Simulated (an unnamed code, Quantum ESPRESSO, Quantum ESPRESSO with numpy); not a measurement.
# BN: band edges in two programs, part 2 of 3

Wanted: the same band-edge quantities of BN from two programs at one cell.

Quantum ESPRESSO 7.5 and the unnamed code; DFT LDA, scalar-relativistic, plane waves, GBRV ultrasoft pseudopotentials (the session's first sound run).

So far. Step 2 (Ground state, Quantum ESPRESSO): At this level the gap is 3.33 eV on the k-mesh of the self-consistent run, which can miss the band edges.

### Step 4. Effective masses, Quantum ESPRESSO

Central differences along 13 directions give the curvature at each extremum. Two step lengths are used, which the caption names.

Input file bands.in:

```
&control
  verbosity = 'high'
   calculation = 'bands'
   prefix = 'x'
   outdir = './tmp'
   pseudo_dir = './pseudo'
/
&system
  nbnd = 12
   ibrav = 0
   nat = 2
   ntyp = 2
   ecutwfc = 45.0
   ecutrho = 270.0
   occupations = 'fixed'
/
&electrons
  diago_full_acc = .true.
  diago_thr_init = 1.0d-9
   conv_thr = 1.0d-12
   mixing_beta = 0.7
   electron_maxstep = 100
/
ATOMIC_SPECIES
 B      10.8100  B.upf
 N      14.0070  N.upf
CELL_PARAMETERS angstrom
     0.000000000    3.257937797    2.155669083
     1.246631954    0.000000000    2.155669083
     1.246631954    3.257937797    0.000000000
ATOMIC_POSITIONS crystal
 B      0.000133308   0.000133308   0.999866692
 N      0.666566692   0.666566692   0.333433308
K_POINTS crystal
 159
   0.000000000 -0.500000000 -0.500000000 1
   0.000000000 -0.492063694 -0.492063694 1
   0.020740676 -0.500000000 -0.479259324 1
   0.013723416 -0.486276584 -0.500000000 1
   0.014665873 -0.494388185 -0.479722312 1
  -0.014665873 -0.494388185 -0.509054057 1
   0.009703920 -0.484684264 -0.494388185 1
  -0.009703920 -0.504092105 -0.494388185 1
      [... 151 more points cut here ...]
```

Run with:

```sh
OMP_NUM_THREADS=1 mpirun -n 4 pw.x -nk 4 -in bands.in > bands.out
```

Numbers of over 12 decimals in the logs are rounded to 6 here.

The program printed:

```text
[banner, memory and clock lines left out]
Program PWSCF v.7.5

     Atomic positions and unit cell read from directory:
     ./tmp/x.save/

     Message from routine setup:
     using ibrav=0 with symmetry is DISCOURAGED, use correct ibrav instead

     G-vector sticks info

     bravais-lattice index     =            0
     lattice parameter (alat)  =       7.3823  a.u.
     unit-cell volume          =     118.1652 (a.u.)^3
     number of atoms/cell      =            2
     number of atomic types    =            2
     number of electrons       =         8.00
     number of Kohn-Sham states=           12
     kinetic-energy cutoff     =      45.0000  Ry
     charge density cutoff     =     270.0000  Ry
     Exchange-correlation= SLA  PZ   NOGX NOGC
                           (   1   1   0   0   0   0   0)

     celldm(1)=   7.382294  celldm(2)=   0.000000  celldm(3)=   0.000000
     celldm(4)=   0.000000  celldm(5)=   0.000000  celldm(6)=   0.000000

     crystal axes: (cart. coord. in units of alat)
               a(1) = (   0.000000   0.833970   0.551810 )
               a(2) = (   0.319114   0.000000   0.551810 )
               a(3) = (   0.319114   0.833970   0.000000 )

     reciprocal axes: (cart. coord. in units 2 pi/alat)
               b(1) = ( -1.566838  0.599542  0.906109 )
               b(2) = (  1.566838 -0.599542  0.906109 )
               b(3) = (  1.566838  0.599542 -0.906109 )

     PseudoPot. # 1 for B  read from file:
     ./pseudo/B.upf
     Pseudo is Ultrasoft + core correction, Zval =  3.0
     Using radial grid of  781 points,  4 beta functions with:
                l(1) =   0
                l(2) =   0
                l(3) =   1
                l(4) =   1
     Q(r) pseudized with  8 coefficients,  rinner =    1.100   1.100   1.100

     PseudoPot. # 2 for N  read from file:
     ./pseudo/N.upf
     Pseudo is Ultrasoft + core correction, Zval =  5.0
     Using radial grid of  729 points,  4 beta functions with:
                l(1) =   0
                l(2) =   0
                l(3) =   1
                l(4) =   1
     Q(r) pseudized with  8 coefficients,  rinner =    0.900   0.900   0.900

     atomic species   valence    mass     pseudopotential
     B                 3.00    10.81000     B ( 1.00)
     N                 5.00    14.00700     N ( 1.00)

      4 Sym. Ops. (no inversion) found

   Cartesian axes

     site n.     atom                  positions (alat units)
         1        B      tau(   1) = (   0.3191140   0.8339698   0.0001471  )
         2        N      tau(   2) = (   0.3191140   0.8339698   0.7356364  )

   Crystallographic axes

     site n.     atom                  positions (cryst. coord.)
         1        B      tau(   1) = (  0.0001333  0.0001333  0.9998667  )
         2        N      tau(   2) = (  0.6665667  0.6665667  0.3334333  )

     number of k points=   159
                       cart. coord. in units 2pi/alat
        k(    1) = (  -1.5668384   0.0000000   0.0000000), wk =   0.0125786
        k(    2) = (  -1.5419686  -0.0000000   0.0000000), wk =   0.0125786
        k(    3) = (  -1.5668384   0.0248698   0.0000000), wk =   0.0125786
        k(    4) = (  -1.5668384   0.0000000   0.0248698), wk =   0.0125786
        k(    5) = (  -1.5492528   0.0175856   0.0000000), wk =   0.0125786
        k(    6) = (  -1.5492528  -0.0175856  -0.0000000), wk =   0.0125786
        [...]

                       cryst. coord.
        k(    1) = (   0.0000000  -0.5000000  -0.5000000), wk =   0.0125786
        k(    2) = (  -0.0000000  -0.4920637  -0.4920637), wk =   0.0125786
        k(    3) = (   0.0207407  -0.5000000  -0.4792593), wk =   0.0125786
        k(    4) = (   0.0137234  -0.4862766  -0.5000000), wk =   0.0125786
        k(    5) = (   0.0146659  -0.4943882  -0.4797223), wk =   0.0125786
        k(    6) = (  -0.0146659  -0.4943882  -0.5090541), wk =   0.0125786
        [...]

     Dense  grid:     8877 G-vectors     FFT dimensions: (  40,  25,  36)

     Smooth grid:     4793 G-vectors     FFT dimensions: (  32,  24,  30)

     The potential is recalculated from file :
     ./tmp/x.save/charge-density

     Starting wfcs are    8 randomized atomic wfcs +    4 random wfcs

     Band Structure Calculation
     Davidson diagonalization with overlap

     Computing kpt #:     1  of    40 on this pool

     Computing kpt #:     2  of    40 on this pool

     Computing kpt #:     3  of    40 on this pool

     Computing kpt #:     4  of    40 on this pool

     Computing kpt #:     5  of    40 on this pool

     Computing kpt #:     6  of    40 on this pool

     Computing kpt #:     7  of    40 on this pool

     Computing kpt #:     8  of    40 on this pool

     Computing kpt #:     9  of    40 on this pool

     Computing kpt #:    10  of    40 on this pool

     Computing kpt #:    11  of    40 on this pool

     Computing kpt #:    12  of    40 on this pool

     Computing kpt #:    13  of    40 on this pool

     Computing kpt #:    14  of    40 on this pool

     Computing kpt #:    15  of    40 on this pool

     Computing kpt #:    16  of    40 on this pool

[...]
Computing kpt #:    33  of    40 on this pool

     Computing kpt #:    34  of    40 on this pool

     Computing kpt #:    35  of    40 on this pool

     Computing kpt #:    36  of    40 on this pool

     Computing kpt #:    37  of    40 on this pool

     Computing kpt #:    38  of    40 on this pool

     Computing kpt #:    39  of    40 on this pool

     Computing kpt #:    40  of    40 on this pool

     ethr =  1.00E-09,  avg # of iterations = 26.3

     End of band structure calculation

          k =-1.5668 0.0000 0.0000 (   614 PWs)   bands (ev):

    -9.5045  -3.9822   0.5385   3.1179   8.2569  14.8177  19.5874  24.0445
    25.5570  26.5079  30.8250  31.2823

          k =-1.5420-0.0000 0.0000 (   614 PWs)   bands (ev):

    -9.5021  -3.9796   0.5238   3.1221   8.2596  14.8393  19.5739  24.0335
    25.5498  26.4982  30.8301  31.2919

          k =-1.5668 0.0249 0.0000 (   614 PWs)   bands (ev):

    -9.5054  -3.9837   0.5389   3.1233   8.2652  14.8183  19.5787  23.9717
    25.6054  26.5079  30.8189  31.1846

          k =-1.5668 0.0000 0.0249 (   614 PWs)   bands (ev):

    -9.5158  -3.9649   0.5425   3.0954   8.2858  14.8197  19.5863  24.0304
    25.5598  26.4804  30.8174  31.2882

     [... levels at further points cut ...]
          k = 0.9836 0.0490-0.0261 (   600 PWs)   bands (ev):

    -9.0415  -3.3361  -2.0909   4.6120   9.0746  16.6523  17.6791  21.3461
    22.8499  25.9885  26.5607  32.5383

     XML data file, pseudopotentials, collected wavefunctions
```

This step gave:

* gap: 3.221 eV
* least direct gap at the extrema: 4.998 eV

Principal masses from central differences at 0.008 and 0.03 1/Å; none where several bands meet, where no mass tensor could be fitted or where the gap at the point is too small for a parabola; 0.04 and 0.08 1/Å away from Γ, extrapolated to zero step, since the plane-wave count jumps with k; further search points (duplicates, points on the flank of a listed extremum, points without a mass tensor) are left out. Band extrema:

```
      band               point      k1      k2       k3  valleys in the zone  degeneracy  E - E_VBM (eV)  direct gap there (eV)  m1 (m_e)  m2 (m_e)  m3 (m_e)  DOS mass of one valley (m_e)  conductivity mass (m_e)  non-parabolicity (1/eV)
conduction                   T       0    -0.5     -0.5                    1           1           3.221                  5.139      0.21     0.739      2.28                         0.708                    0.458                        -
   valence  (-0.5,-0.63,-0.13)  0.4994  0.3657  -0.1349                    2           1               0                  4.998     0.649     0.786      1.83                         0.977                    0.893                        -
```

Cartesian directions of the cell. Directional masses, by row:

```
      band               point  branch from the edge  offset from the edge (eV)  m along 100 (m_e)  m along 010 (m_e)  m along 001 (m_e)  m along 110 (m_e)  m along 101 (m_e)  m along 011 (m_e)  m along 111 (m_e)
conduction                   T                     1                          0               2.28              0.739               0.21               1.12              0.385              0.327              0.458
   valence  (-0.5,-0.63,-0.13)                     1                          0              0.786               1.83              0.649                1.1              0.711              0.958              0.894
```

The refined gap is 3.221 eV, 104 meV under the value on the ground-state mesh, which misses an extremum.

### Step 5. Transport from the interpolated bands, Quantum ESPRESSO

The bands are interpolated by star functions and summed on a fine mesh. With rigid bands and one relaxation time τ, the Seebeck coefficient is free of τ and the conductivities scale with it.

This step: DFT LDA, scalar-relativistic, plane waves, GBRV ultrasoft pseudopotentials (Quantum ESPRESSO with numpy post-processing).

Numbers from this step:

```
hole density-of-states mass at 300 K     : 1.36 m_e, all valleys
electron density-of-states mass at 300 K : 0.698 m_e, all valleys; rough where light
gap used                                 : 3.221 eV
```

Mean of the diagonal. The Seebeck coefficient by n-type doping:

```
n-type doping (cm^-3)  300 K (μV/K)  600 K (μV/K)  900 K (μV/K)
               1.0e17             -          -737          -791
               1.0e18             -          -538          -593
               3.0e18             -          -444          -498
               1.0e19             -          -342          -396
               3.0e19             -          -251          -303
               1.0e20             -          -159          -206
               3.0e20         -48.5         -92.2          -129
               1.0e21         -21.7         -43.8         -68.7
```

Mean of the diagonal. Table of Seebeck coefficient by p-type doping:

```
p-type doping (cm^-3)  300 K (μV/K)  600 K (μV/K)  900 K (μV/K)
               1.0e17           761           858           920
               1.0e18           563           659           721
               3.0e18           469           565           627
               1.0e19           366           461           523
               3.0e19           274           368           429
               1.0e20           180           268           328
               3.0e20           108           184           240
               1.0e21          55.9           110           156
```

Settings: bands on 12×12×12 points, 1687 star functions (5 a point), sums on 77×77×77; no shift of the gap.

### Step 6. Deformation potentials, Quantum ESPRESSO

Levels of different cells share no zero. Differences between bands need none; single edges are taken against the potential at the nuclei.

This step gave:

```yaml
modulus_for_uniform_scaling_voigt: 255.6 GPa
conduction_volume_potential: 3.586 eV, from the electrostatic potential at the nuclei
valence_volume_potential: 3.474 eV, from the electrostatic potential at the nuclei
longitudinal_constants: 912.4, 30.4, 918.4 GPa, along x, y and z of the run's Cartesian frame, ions relaxed
effective_acoustic_potentials: 5.93, 5.09 eV, electrons and holes, as the scattering model takes them: the volume part, with a shear part where a uniaxial potential or b and d were obtained; below cubic symmetry the r.m.s. over the strain directions that were run, each counted once
bulk_modulus: 28.8 GPa
volume_deformation_potential_of_the_gap: 0.111 eV, dE_gap/dlnV
```

Central differences at +-0.01; hydro per unit volume strain; mean over a degenerate set; potential at the nuclei: smooth potential under a Gaussian of 0.2 Å, mean over atoms; neither reference gives absolute potentials. Deformation, by row:

```
strain        band               point  kx (Å⁻¹)  ky (Å⁻¹)  kz (Å⁻¹)  dE/d(strain), from the electrostatic potential at the nuclei (eV)  the same from the deepest semicore band (eV)  lowest branch less the mean (eV)  highest branch less the mean (eV)
 hydro  conduction                   T         0    -0.964    -1.457                                                              3.586                                             -                                 -                                  -
 hydro     valence  (-0.5,-0.63,-0.13)    -0.677     0.001     1.457                                                              3.474                                             -                                 -                                  -
    xx  conduction                   T         0    -0.964    -1.457                                                              8.933                                             -                                 -                                  -
    xx     valence  (-0.5,-0.63,-0.13)    -0.677     0.001     1.457                                                              6.674                                             -                                 -                                  -
    yy  conduction                   T         0    -0.964    -1.457                                                              4.392                                             -                                 -                                  -
    yy     valence  (-0.5,-0.63,-0.13)    -0.677     0.001     1.457                                                              -1.75                                             -                                 -                                  -
    zz  conduction                   T         0    -0.964    -1.457                                                             -2.551                                             -                                 -                                  -
    zz     valence  (-0.5,-0.63,-0.13)    -0.677     0.001     1.457                                                              5.494                                             -                                 -                                  -
```

One per cent more volume, by uniform scaling, moves the gap of 3.22 eV by +1 meV.

### Step 7. Bands over the whole zone, the unnamed code

This step: DFT LDA, scalar-relativistic, plane waves, PAW (unnamed code).

Input file input.yaml:

```yaml
crystal:
  lattice:
    - [0.0, 3.257937797, 2.155669083]
    - [1.246631954, 0.0, 2.155669083]
    - [1.246631954, 3.257937797, 0.0]
  atoms:
    - { symbol: B, position: [0.000133308, 0.000133308, 0.999866692] }
    - { symbol: "N", position: [0.666566692, 0.666566692, 0.333433308] }
kpoints:
  mp_grid: { grid: [10, 10, 10] }
  band_path:
    path:
      - [[0.0, 0.0, 0.0], [0.5, 0.0, 0.5], [1.0, 0.5, 0.5], [0.5, 0.5, 0.0], [0.0, 0.0, 0.0], [0.0, 0.37021307, 0.37021307]]
      - [[1.0, 0.62978693, 0.62978693], [1.0, 0.5, 0.5]]
      - [[0.5, 0.0, 0.5], [0.5, 0.29700466, 0.79700466]]
      - [[0.5, 0.70299534, 0.20299534], [0.5, 0.5, 0.0]]
    npoints: 8
hamiltonian:
  xc: lda
scf:
  occupations: { method: gaussian, width: 0.01 }
  n_extra_bands: 8
output:
  eigenvalues: true
  boltztrap: { nscf_kmesh: [12, 12, 12] }
checkpoint:
  read: start.run
  write: ck
  compress: false
  write_wavefunctions: false
  write_every: 100000
```

Run with:

```sh
dft run input.yaml --threads 4 --pin off --max-ram 9216MiB --backend cpu --events-out ev --progress --plain --runs-dir out
```

The program printed:

```text
scf.n_extra_bands = 8 over 4 filled bands (N_el = 8.0): the run solves 12 bands
Engine: dft, x86_64-unknown-linux-gnu
Pseudopotentials: kind: paw
Pseudopotential: B, paw, valence charge 3, recommended cutoff 420 eV (normal), B.paw
Pseudopotential: N, paw, valence charge 5, recommended cutoff 420 eV (normal), N.paw
Functional definition: SPW92
  exchange = slater_x
  correlation = pw_c
Crystal: 2 atoms, lattice volume = 17.510 Å³
[...]
Σ components = -526.343185   (vs F -526.343185, Δ=0.00e0)
--- Band table (eV; the first three rows and the last of 171) ---
  k-point 0: bands = [-12.9517, 0.6573, 3.4574, 3.4605, 9.8138, 16.3712, 16.4923, 17.9436, ... 4 higher]
  k-point 1: bands = [-12.7457, 0.8231, 2.6769, 3.0870, 10.2837, 16.3543, 17.2015, 17.2709, ... 4 higher]
  k-point 2: bands = [-12.1454, 0.7904, 1.3584, 2.2543, 11.4492, 15.3849, 16.2020, 19.4722, ... 4 higher]
  k-point 170: bands = [-9.7011, -4.3002, 0.6182, 4.5682, 10.9321, 14.3614, 16.9833, 18.8630, ... 4 higher]
[key lines of the parts left out:]
SCF converged after 6 iterations
Free energy (F): -526.343185 eV
Fermi energy:    6.604303 eV
```

Elapsed: 2.4 s, on 4 threads; peak memory 0.34 GiB; 8 s of CPU time.

Numbers from this step:

* free energy: -526.3432 eV
* energy per atom: -263.1716 eV
* gap on the ground-state mesh: 3.336 eV
* direct gap on the ground-state mesh: 4.550 eV

Electronic bands along the path, in eV, zero at the Fermi level of the run; v1 is the highest filled band, c1 the lowest empty one:

```
     point     v2     v1    c1     c2
         Γ  -3.15  -3.14  3.21   9.77
   halfway  -3.17  -3.14  5.73   9.79
         Y  -3.19  -3.13  8.39   9.70
   halfway  -6.66  -4.86  6.39   8.83
         T  -6.06  -3.48  1.67   8.22
   halfway  -6.03  -2.80  2.75   8.19
         Z  -5.99  -2.04  4.33   7.76
   halfway  -4.79  -4.48  5.05   8.19
         Γ  -3.15  -3.14  3.21   9.77
   halfway  -6.16  -3.69  5.80   6.25
        Σ0  -8.51  -2.50  2.16  10.62
jump to U0  -8.51  -2.50  2.16  10.62
   halfway  -6.93  -3.21  1.83   9.51
         T  -6.06  -3.48  1.67   8.22
 jump to Y  -3.19  -3.13  8.39   9.70
   halfway  -6.55  -5.36  6.98  10.15
        C0  -8.68  -2.36  3.37  11.16
jump to A0  -8.68  -2.36  3.37  11.16
   halfway  -7.77  -1.66  3.81   9.85
         Z  -5.99  -2.04  4.33   7.76
```

The electronic bands as a text plot (rows in eV, shown from -8.9 to 6.2 only; labels by their first letter):

```
    5.9 |  +                  ++         +             ++
    5.3 |          +            +       +
    4.7 |                    +                           +
    4.0 | +               +++    ++   ++  ++              +   +++
    3.4 |+          +              +++                     +++
    2.8 |                +                  +
    2.1 |            +  +                    ++++
    1.5 |             ++                         ++
    0.9 |
    0.2 |
   -0.4 |
   -1.0 |
   -1.7 |                                                   ****
   -2.3 |                 ****              ***            *    *
   -2.9 |******         **    *     *     **   **
   -3.6 |      **     **       *  ** *   *       ****     *
   -4.2 |       **   *          ***   **            **
   -4.8 |         * *           **    ***                *
   -5.5 |        * **         **                     ****
   -6.1 |            *********           *        *    **       *
   -6.7 |         *                              *    *        *
   -7.4 |                                 **    *        *    *
   -8.0 |                                   *  *          *
   -8.6 |                                    **            ***
         Γ    Y       T     Z       Γ         Σ|UT|Y      C|A   Z
```

The path shows an indirect gap of 3.24 eV (valence top between A0 and Z, conduction bottom at T). The least direct gap is 4.42 eV.

(Part 2 of 3 ends here.)

[Launcher and loader lines and one remark on files are left out of these logs.]

[Logs are printed without paths, hosts, clocks, repeated set-up lines and the standing remarks that a program may print on its own settings, such as how far it seeks lower states.]

[Hosts, paths, dates, database ids (printed as entryN), source tags and the programs' standing remarks are cut or masked in the printed files.]
